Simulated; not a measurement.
## ThGeO4 (I4_1/amd): V_O, q = +1

How does the lattice of ThGeO4 (I4_1/amd) respond to V_O at charge +1, and which states lie at the filling edge? The model is a cell of 48 host atoms with 1 O taken out.

Program: an electronic-structure code. Level of theory: plane-wave PAW DFT, PBEsol; relaxation and single points of a defect supercell at fixed charge in a uniform background. Results are calculated unless marked as measured.

## (1) Set-up

The cell holds 47 atoms: 8 Th, 8 Ge and 31 O. Cell: a = 9.748 Å, b = 9.748 Å, c = 10.235 Å, α = 58.3°, β = 58.3°, γ = 63.3°. It derives from ThGeO4 (space group I4_1/amd). Nearest the centre at fractional (0.319, 0.502, 0.498): Ge15 at 1.76 Å, Th5 at 2.34 Å, Th2 at 2.48 Å, O19 at 2.64 Å, O40 at 2.74 Å, O33 at 2.99 Å, O46 at 2.99 Å, O21 at 3.11 Å. The cell carries charge +1.

Screening for the image-charge correction: ε∞ = (3.93, 3.93, 4.27), ε0 = (14.55, 14.55, 13.71), from a response run on this crystal (DFPT, PBEsol) at that run's own cell.

The cell's shortest repeat is 9.7 Å.

Spin is on, and the cell's moment is fixed at 1 μB.

## (2) Geometry, PBEsol

Each atom starts 0.05 Å or so off its site in a random direction: a symmetric start keeps its symmetry, and would miss off-centre moves and Jahn–Teller distortions. Forces are taken at the zone centre alone. The cell holds 1 electron fewer than the neutral one, with a uniform background that keeps it neutral on the whole. The electron count is odd, so at least one spin is unpaired; this run locks the moment at 1 μB.

File qp1_M1.relax/input.yaml:

```yaml
crystal:
  lattice:
    - [0.0, 7.23753662, 6.53044721]
    - [7.23753662, 0.0, 6.53044721]
    - [7.23753662, 7.23753662, 0.0]
  atoms:
    - { symbol: Th, position: [0.0, 0.0, 0.5] }
    - { symbol: Th, position: [0.25, 0.25, 0.75] }
    - { symbol: Th, position: [0.5, 0.5, 0.0] }
    - { symbol: Th, position: [0.75, 0.75, 0.25] }
    - { symbol: Th, position: [0.125, 0.625, 0.375] }
    - { symbol: Th, position: [0.375, 0.875, 0.625] }
    - { symbol: Th, position: [0.625, 0.125, 0.875] }
    - { symbol: Th, position: [0.875, 0.375, 0.125] }
    - { symbol: Ge, position: [0.125, 0.625, 0.875] }
    - { symbol: Ge, position: [0.375, 0.875, 0.125] }
    - { symbol: Ge, position: [0.625, 0.125, 0.375] }
    - { symbol: Ge, position: [0.875, 0.375, 0.625] }
    - { symbol: Ge, position: [0.0, 0.0, 0.0] }
    - { symbol: Ge, position: [0.25, 0.25, 0.25] }
    - { symbol: Ge, position: [0.5, 0.5, 0.5] }
    - { symbol: Ge, position: [0.75, 0.75, 0.75] }
    - { symbol: O, position: [0.00179468, 0.81917169, 0.18082831] }
    - { symbol: O, position: [0.25179468, 0.06917169, 0.43082831] }
    - { symbol: O, position: [0.50179468, 0.31917169, 0.68082831] }
    - { symbol: O, position: [0.75179468, 0.56917169, 0.93082831] }
    - { symbol: O, position: [0.12679468, 0.44417169, 0.87320532] }
    - { symbol: O, position: [0.37679468, 0.69417169, 0.12320532] }
    - { symbol: O, position: [0.62679468, 0.94417169, 0.37320532] }
    - { symbol: O, position: [0.87679468, 0.19417169, 0.62320532] }
    - { symbol: O, position: [0.19417169, 0.87679468, 0.30582831] }
    - { symbol: O, position: [0.44417169, 0.12679468, 0.55582831] }
    - { symbol: O, position: [0.69417169, 0.37679468, 0.80582831] }
    - { symbol: O, position: [0.94417169, 0.62679468, 0.05582831] }
    - { symbol: O, position: [0.06917169, 0.25179468, 0.24820532] }
    - { symbol: O, position: [0.31917169, 0.50179468, 0.49820532] }
    - { symbol: O, position: [0.56917169, 0.75179468, 0.74820532] }
    - { symbol: O, position: [0.81917169, 0.00179468, 0.99820532] }
    - { symbol: O, position: [0.24820532, 0.43082831, 0.25179468] }
    - { symbol: O, position: [0.49820532, 0.68082831, 0.50179468] }
    - { symbol: O, position: [0.74820532, 0.93082831, 0.75179468] }
    - { symbol: O, position: [0.99820532, 0.18082831, 0.00179468] }
    - { symbol: O, position: [0.12320532, 0.80582831, 0.69417169] }
    - { symbol: O, position: [0.37320532, 0.05582831, 0.94417169] }
    - { symbol: O, position: [0.62320532, 0.30582831, 0.19417169] }
    - { symbol: O, position: [0.87320532, 0.55582831, 0.44417169] }
    - { symbol: O, position: [0.05582831, 0.37320532, 0.62679468] }
    - { symbol: O, position: [0.30582831, 0.62320532, 0.87679468] }
    - { symbol: O, position: [0.55582831, 0.87320532, 0.12679468] }
    - { symbol: O, position: [0.80582831, 0.12320532, 0.37679468] }
    - { symbol: O, position: [0.18082831, 0.99820532, 0.81917169] }
    - { symbol: O, position: [0.43082831, 0.24820532, 0.06917169] }
    - { symbol: O, position: [0.68082831, 0.49820532, 0.31917169] }
    - { symbol: O, position: [0.93082831, 0.74820532, 0.56917169] }
  supercell: [1, 1, 1]
  defects: [{ vacancy: 29 }]
total_charge: 1
basis:
  ecutwfc: 420
  xc_grid: 2
hamiltonian:
  xc: pbesol
kpoints:
  mp_grid: { grid: [1, 1, 1] }
magnetization:
  spin_polarized: true
  initial_magnetization: 1
  spin_locking: { lock_magnetization: hard }
scf:
  occupations: { method: fixed }
  max_iter: 60
output:
  forces: true
  charged_corrections:
    epsilon: [3.93, 3.93, 4.27]
    static_epsilon: [14.55, 14.55, 13.71]
relax:
  f_tol: 0.02
  max_steps: 80
  random_displacement: { amplitude: 0.05, seed: 6471 }
checkpoint:
  write: "../qp1_M1.relax.run"
  compress: false
  write_wavefunctions: true
  write_every: 100000
```

On the command line:

```sh
$ dft run input.yaml --threads 4 --pin off --max-ram 7536MiB --backend cpu --events-out ev --progress --plain --runs-dir out
```

Numbers of over 12 decimals in the logs are rounded to 6 here.

Output:

```text
[... repeated set-up lines and file paths are left out, and long positions are rounded to six places ...]
Engine: dft, aarch64-unknown-linux-gnu
Pseudopotentials: kind: paw
Pseudopotential: Th, paw, valence charge 12, recommended cutoff 420 eV (normal), Th.paw
Pseudopotential: Ge, paw, valence charge 14, recommended cutoff 420 eV (normal), Ge.paw
Pseudopotential: O, paw, valence charge 6, recommended cutoff 420 eV (normal), O.paw
Functional definition: PBEsol
  exchange = pbesol_x
  correlation = pbesol_c
Crystal: 47 atoms, lattice volume = 684.155 Å³
Basis set: ecut = 420 eV, 13357 PW (Γ), exchange–correlation on 144×144×144 points (8 copies of the dense FFT grid, shifted against one another)
Bands: 244, of which v1, the nominal top of the filled ones, is band 197 counted from 1 (196 counted from 0)
Symmetry: 1 space group operations
k-points: 1
Non-local potential: Th, projectors of the file, l = 0: 3, l = 1: 2, l = 2: 2, l = 3: 3
Non-local potential: Ge, projectors of the file, l = 0: 2, l = 1: 2, l = 2: 3, l = 3: 1
Non-local potential: O, projectors of the file, l = 0: 2, l = 1: 2, l = 2: 1
PAW form: soft (Blöchl's): semilocal exchange-correlation on the pseudo side does not see the compensation charge
PAW frozen core: Th, regenerated for the run's functional, and the local potential with it (the file was generated under x = pbe(κ = 0.804, μ = 0.219515), c = pbe(β = 0.066725))
PAW frozen core: Ge, regenerated for the run's functional, and the local potential with it (the file was generated under x = pbe(κ = 0.804, μ = 0.219515), c = pbe(β = 0.066725))
PAW frozen core: O, regenerated for the run's functional, and the local potential with it (the file was generated under x = pbe(κ = 0.804, μ = 0.219515), c = pbe(β = 0.066725))
PAW one-centre angular grid: Th, 590 points (default); XC on 64 Gauss nodes
PAW one-centre angular grid: Ge, 590 points (default); XC on 64 Gauss nodes
PAW one-centre angular grid: O, 110 points (default); XC on 64 Gauss nodes
Initial density: superposition of atomic densities (chi_scale 0.1, normalization cell, long waves kept (reshape's long-wave potential 0.13 eV rms))
Starting moments: Σ|m| = 1 μB on 47 of 47 sites
Initial wavefunctions: pseudopotential atomic-orbital guess
Functional: x = pbesol(κ = 0.804, μ = 0.123457), c = pbesol(β = 0.046)
SCF iter   1: F=—  HF=-155933.378958 eV  |F-HF|=—  |Δ(HF+E_count)|=         —  Δρ=3.35e-2 (↑3.17e-2 ↓3.35e-2)  dr2=3.56e1  dr2_m=1.13e-1  M=1.000 μB ∫|m|=1.062 μB  β_m=0.30  ethr=3.10e-3  ⟨swp⟩=3.0  Hψ=1498  notcnv=0  defer=84
preconditioner: auto → Resta (q_TF=auto, 2.488 Å⁻¹)  ε∞=4.3  [insulator: Δε(μ)=1.303 eV  Ē_g=15.083 eV  n_scr=172 (ndim 8)  ℏωp=27.6 eV  f_vac=0.000  ε∞_Penn≈4.3]
spin=Collinear: Resta preconditioning applied to the charge; magnetization (m = ρ↑ − ρ↓) channel mixes plain (no charge-response kernel on spin).
SCF iter   2: F=—  HF=-155927.778293 eV  |F-HF|=—  |Δ(HF+E_count)|=    5.60e0  Δρ=2.35e-2 (↑2.23e-2 ↓2.35e-2)  dr2=1.69e1  dr2_m=6.50e-2  M=1.000 μB ∫|m|=1.055 μB  β_m=0.61  ethr=3.10e-3  ⟨swp⟩=3.0  Hψ=728  notcnv=0  defer=88
SCF iter   3: F=—  HF=-155923.504645 eV  |F-HF|=—  |Δ(HF+E_count)|=    4.27e0  Δρ=4.50e-3 (↑4.40e-3 ↓4.50e-3)  dr2=7.56e-1  dr2_m=1.56e-3  M=1.000 μB ∫|m|=1.054 μB  β_m=0.67  ethr=3.10e-3  ⟨swp⟩=4.0  Hψ=1139  notcnv=0  defer=90
SCF iter   4: F=—  HF=-155923.467425 eV  |F-HF|=—  |Δ(HF+E_count)|=   3.72e-2  Δρ=2.40e-3 (↑2.40e-3 ↓2.40e-3)  dr2=1.44e-1  dr2_m=9.11e-5  M=1.000 μB ∫|m|=1.058 μB  β_m=0.70  ethr=1.92e-4  ⟨swp⟩=3.0  Hψ=765  notcnv=0  defer=91
SCF iter   5: F=—  HF=-155923.486454 eV  |F-HF|=—  |Δ(HF+E_count)|=   1.90e-2  Δρ=9.28e-4 (↑8.87e-4 ↓9.28e-4)  dr2=1.96e-2  dr2_m=3.37e-5  M=1.000 μB ∫|m|=1.060 μB  β_m=0.73  ethr=3.65e-5  ⟨swp⟩=3.0  Hψ=698  notcnv=0  defer=91
SCF iter   6: F=—  HF=-155923.494288 eV  |F-HF|=—  |Δ(HF+E_count)|=   7.83e-3  Δρ=4.22e-4 (↑3.99e-4 ↓4.22e-4)  dr2=4.23e-3  dr2_m=9.37e-6  M=1.000 μB ∫|m|=1.060 μB  β_m=0.70  ethr=4.98e-6  ⟨swp⟩=3.0  Hψ=784  notcnv=0  defer=91
SCF iter   7: F=—  HF=-155923.496703 eV  |F-HF|=—  |Δ(HF+E_count)|=   2.41e-3  Δρ=1.36e-4 (↑1.26e-4 ↓1.36e-4)  dr2=4.87e-4  dr2_m=1.42e-6  M=1.000 μB ∫|m|=1.060 μB  β_m=0.73  ethr=1.08e-6  ⟨swp⟩=2.0  Hψ=868  notcnv=0  defer=91
SCF iter   8: F=—  HF=-155923.496993 eV  |F-HF|=—  |Δ(HF+E_count)|=   2.90e-4  Δρ=7.03e-5 (↑6.37e-5 ↓7.03e-5)  dr2=1.07e-4  dr2_m=3.18e-7  M=1.000 μB ∫|m|=1.060 μB  β_m=0.66  ethr=1.24e-7  ⟨swp⟩=2.0  Hψ=840  notcnv=0  defer=91
SCF iter   9: F=—  HF=-155923.497020 eV  |F-HF|=—  |Δ(HF+E_count)|=   2.79e-5  Δρ=2.10e-5 (↑2.07e-5 ↓2.10e-5)  dr2=1.08e-5  dr2_m=1.81e-8  M=1.000 μB ∫|m|=1.060 μB  β_m=0.82  ethr=2.71e-8  ⟨swp⟩=2.0  Hψ=777  notcnv=0  defer=91
SCF iter  10: F=-155923.497032 eV  HF=-155923.497035 eV  |F-HF|=2.93e-6  |Δ(HF+E_count)|=   1.48e-5  Δρ=1.52e-5 (↑1.43e-5 ↓1.52e-5)  dr2=5.07e-6  dr2_m=9.83e-9  M=1.000 μB ∫|m|=1.060 μB  ethr=2.54e-9  ⟨swp⟩=4.0  Hψ=1222  notcnv=0
SCF 1 converged in 10 iterations: F = -155923.497032 eV  dr2 = 5.07e-6
  greatest PAW one-centre occupation: 0.999 electrons in one spin orbital (limit 2), on the Ge atom at site 10 (counted from 0), in its partial waves of l = 2
relax step   1: F+E_penalty+E_count = -155923.49703229 eV  Δ(F+E_penalty+E_count) = +0.000e0 eV  max|allowed force component| = 2.013e0 eV/Å  Δτ_max = 0.0000 Å  (10 SCF iters, dr2 threshold 1.00e-5 eV, accepted)
[... the SCF cycles and remarks between the steps are left out from here to the last step ...]
relax step   2: F+E_penalty+E_count = -155924.19811156 eV  Δ(F+E_penalty+E_count) = -7.011e-1 eV  max|allowed force component| = 1.834e0 eV/Å  Δτ_max = 0.1950 Å  (7 SCF iters, dr2 threshold 1.00e-4 eV, accepted)
relax step   3: F+E_penalty+E_count = -155924.77034909 eV  Δ(F+E_penalty+E_count) = -5.722e-1 eV  max|allowed force component| = 2.157e-1 eV/Å  Δτ_max = 0.0846 Å  (6 SCF iters, dr2 threshold 1.00e-4 eV, accepted)
relax step   4: F+E_penalty+E_count = -155924.77941562 eV  Δ(F+E_penalty+E_count) = -9.067e-3 eV  max|allowed force component| = 2.641e-1 eV/Å  Δτ_max = 0.0425 Å  (7 SCF iters, dr2 threshold 2.91e-6 eV, accepted)
relax step   5: F+E_penalty+E_count = -155924.78662692 eV  Δ(F+E_penalty+E_count) = -7.211e-3 eV  max|allowed force component| = 1.784e-2 eV/Å  Δτ_max = 0.0301 Å  (6 SCF iters, dr2 threshold 4.36e-6 eV, accepted)
iter 1 solved again at ethr=1.72e-10 eV; its pass at ethr=3.10e-3 eV (dr2=6.74e-7 eV) is discarded
SCF iter   1: F=—  HF=-155924.786627 eV  |F-HF|=—  |Δ(HF+E_count)|=         —  Δρ=5.06e-6 (↑4.71e-6 ↓5.06e-6)  dr2=6.72e-7  dr2_m=3.61e-9  M=1.000 μB ∫|m|=1.064 μB  β_m=0.30  ethr=1.72e-10  ⟨swp⟩=1.0  Hψ=1208  notcnv=0  defer=86
SCF iter   2: F=—  HF=-155924.786627 eV  |F-HF|=—  |Δ(HF+E_count)|=   8.59e-8  Δρ=3.06e-6 (↑2.95e-6 ↓3.06e-6)  dr2=3.12e-7  dr2_m=2.12e-9  M=1.000 μB ∫|m|=1.064 μB  β_m=0.52  ethr=1.71e-10  ⟨swp⟩=2.0  Hψ=561  notcnv=0  defer=86
SCF iter   3: F=-155924.786627 eV  HF=-155924.786627 eV  |F-HF|=6.39e-8  |Δ(HF+E_count)|=   2.11e-7  Δρ=1.51e-6 (↑1.46e-6 ↓1.51e-6)  dr2=9.20e-8  dr2_m=3.16e-10  M=1.000 μB ∫|m|=1.064 μB  ethr=2.54e-11  ⟨swp⟩=2.0  Hψ=1569  notcnv=0
SCF 6 converged in 3 iterations: F = -155924.786627 eV  dr2 = 9.20e-8
relax step   6: F+E_penalty+E_count = -155924.78662713 eV  Δ(F+E_penalty+E_count) = -2.082e-7 eV  max|allowed force component| = 1.784e-2 eV/Å  Δτ_max = 0.0000 Å  (3 SCF iters, accepted)
NSCF: frozen V_eff on 1 k-points
the band table was solved once a step of the walk had ended and its energy, with any forces and stress, was formed, with the checks that follow a solve (2296 applications of the Hamiltonian). They found nothing against the state; [...]
SCF converged after 3 iterations
Magnetization: 1.0000 μB (197.0000 up, 196.0000 down)
Absolute magnetization: 1.0670 μB (∫|ρ↑−ρ↓|, with the PAW one-centre terms)
Spin contamination: 0.0017 ħ² per cell (⟨S²⟩ above its minimum at these occupations)
Per-site moments (μB) at R_I (Å): [(8.862878732421485e-5, 0.967125), (0.00590175, 0.939812), (8.873275326241317e-5, 0.967093), [... 44 left out ...]
Free energy (F): -155924.786627 eV
Harris-Foulkes:  -155924.786627 eV  (|F-HF|=6.39e-8)
Internal energy: -155924.786627 eV  (E = F + TS)
E sigma→0 (E₀):  -155924.786627 eV
Fermi energy:    8.396145 (↑ 8.396145, ↓ 7.654327) eV
--- Per-component energies (eV) ---
  E_band       = -1600.173947
  E_kinetic    = 8128.340018
  E_local      = -36588.138785  (includes V_loc(G=0)·N_el)
  E_nonlocal   = 6176.791855
  E_hartree    = 14789.343338
  E_xc         = -5943.515435
  E_vxc        = -4834.378710  (∫ρ·V_xc dr)
  E_paw        = -115585.745002  (= ΣΔE_a)
  E_vpaw       = -4061.554736  (= ΣTr[D̂ρ^β])
  E_aug_tail   = 0.076507  (compensation charges beyond the density's cutoff)
  E_ewald      = -26911.475167
  E_core_change = 9.536044  (= ΣΔE_core)
  E_smearing   = -0.000000  (= −TS)
  E_closure    = 0.000000  (closes the sum)
  E_deformation_potential = 17.102014  (in the stress; not in F)
  Σ components = -155924.786627   (vs F -155924.786627, Δ=0.00e0)
--- Forces (eV/Å), atoms counted from 1 ---
  atom   1  Th    -0.00354973     0.00441104     0.00117188
  atom   2  Th    -0.00008101     0.00277214    -0.01067927
  [... 2 atoms left out ...]
  atom   5  Th     0.00089623    -0.00319069     0.00071842
  [... 9 atoms left out ...]
  atom  15  Ge     0.00067551    -0.00385472    -0.00318074
  [... 3 atoms left out ...]
  atom  19  O      0.00014630    -0.00626453     0.00070943
  [... 1 atom left out ...]
  atom  21  O      0.00187366    -0.00436636     0.00208392
  atom  22  O      0.00397710     0.00239762     0.00494771
  [... 2 atoms left out ...]
  atom  25  O     -0.00397874     0.00340517     0.00520963
  [... 7 atoms left out ...]
  atom  33  O     -0.00558732    -0.00286277    -0.00464332
  [... 6 atoms left out ...]
  atom  40  O      0.00000236    -0.00098057    -0.00184783
  [... 5 atoms left out ...]
  atom  46  O      0.00510615    -0.00289830    -0.00457009
  [... 1 atom left out ...]
  max |Σ_I F_I| component: 6.08e-5 eV/Å
--- Charged-cell corrections in eV (Makov–Payne, q = +1.000 e, ε = [14.550, 14.550, 13.710]) ---
  F (periodic)     = -155924.786627  (uncorrected; the corrections below are reported, never added to it)
  E_corr1          = +0.165438  (monopole, q²α_M/2ε̄L, of the cell on which ε is isotropic)
  F Makov-Payne    = -155924.621190  (F + E_corr1; no measured alignment; for a localised charge, not one spread in a band: unchecked)
  no potential alignment in this run, which stands beside a crystal: run the host's input off dft write-host-input, and read the two finished runs by dft place-levels (neither reads a slab, a wire or a sheet, whose cell leaves a vacuum)
--- Band table (eV) ---
  k-point 0 ↑: bands = ["-29.0255", "-28.8964", "-28.8706", "-28.8075", [... 236 left out ...] "13.6901", "13.6976", "13.7142", "13.7266"]
  k-point 0 ↓: bands = ["-29.0182", "-28.8902", "-28.8633", "-28.8052", [... 236 left out ...] "13.6952", "13.7009", "13.7171", "13.7396"]
--- Relaxed structure (6 steps of the walk, 6 accepted, 0 SCFs on fresh bases) ---
  F+E_penalty+E_count = -155924.78662713 eV   max|allowed force component| = 1.784e-2 eV/Å
  atoms:
    - { symbol: Th, position: [-3.059142616294061e-5, 0.002330, 0.498619] }
    - { symbol: Th, position: [0.249370, 0.236593, 0.763137] }
    [... 2 atoms left out ...]
    - { symbol: Th, position: [0.116149, 0.631071, 0.368614] }
    [... 9 atoms left out ...]
    - { symbol: Ge, position: [0.497740, 0.502609, 0.497113] }
    [... 3 atoms left out ...]
    - { symbol: O, position: [0.494602, 0.320384, 0.679331] }
    [... 1 atom left out ...]
    - { symbol: O, position: [0.128561, 0.448267, 0.862312] }
    - { symbol: O, position: [0.378204, 0.685998, 0.133999] }
    [... 2 atoms left out ...]
    - { symbol: O, position: [0.198451, 0.865739, 0.313675] }
    [... 7 atoms left out ...]
    - { symbol: O, position: [0.500404, 0.680178, 0.502209] }
    [... 6 atoms left out ...]
    - { symbol: O, position: [0.066105, 0.378661, 0.621054] }
    [... 5 atoms left out ...]
    - { symbol: O, position: [0.683056, 0.497539, 0.319542] }
    [... 1 atom left out ...]
```

Elapsed: 49 s, on 4 threads of Arm Neoverse V1, shared host; peak memory 1.4 GiB.

The steps of the relaxation:

| step | energy less that of the first step (eV) | largest force component (eV/Å) |
| --- | --- | --- |
| 1 | 0.0000 | 2.0130 |
| 2 | -0.7011 | 1.8345 |
| 3 | -1.2733 | 0.2157 |
| 4 | -1.2824 | 0.2641 |
| 5 | -1.2896 | 0.0178 |
| 6 | -1.2896 | 0.0178 |

The atoms that moved most (Å, from the sites as typed, ahead of the random displacement, the mean shift of all atoms taken out):

```
atom      dx      dy      dz  length
 Th2   0.000   0.091  -0.097   0.133
 Th5   0.000  -0.110  -0.024   0.112
 O22   0.021   0.089  -0.050   0.104
 O25  -0.021   0.088  -0.050   0.104
 O40   0.000   0.033   0.097   0.103
 O26   0.047  -0.066   0.033   0.087
 O21  -0.047  -0.066   0.033   0.087
 O19   0.000  -0.062  -0.045   0.077
```

The largest force component ends at 0.0178 eV/Å, within the tolerance of 0.02 eV/Å. The energy fell by 1.29 eV, counted from the randomly displaced start.

The atoms nearest to the centre after the run:

```csv
atom,distance (Å)
Ge15,1.738
Th5,2.455
O19,2.581
Th2,2.604
O40,2.631
O33,3.009
O46,3.011
O25,3.015
O22,3.016
O21,3.028
O26,3.031
```

(Continued in part 2 of 2.)

[Logs are printed without paths, hosts, clocks, repeated set-up lines and the standing remarks that a program may print on its own settings, such as how far it seeks lower states.]

[Hosts, paths, dates, database ids (printed as entryN), source tags and the programs' standing remarks are cut or masked in the printed files.]

[A defect's name tells the site on which it was built; relaxed atoms can leave that site.]

[For some hosts the program warned that the k-mesh of the response run may be too coarse for force constants and the static dielectric constant; such warnings are not shown here.]
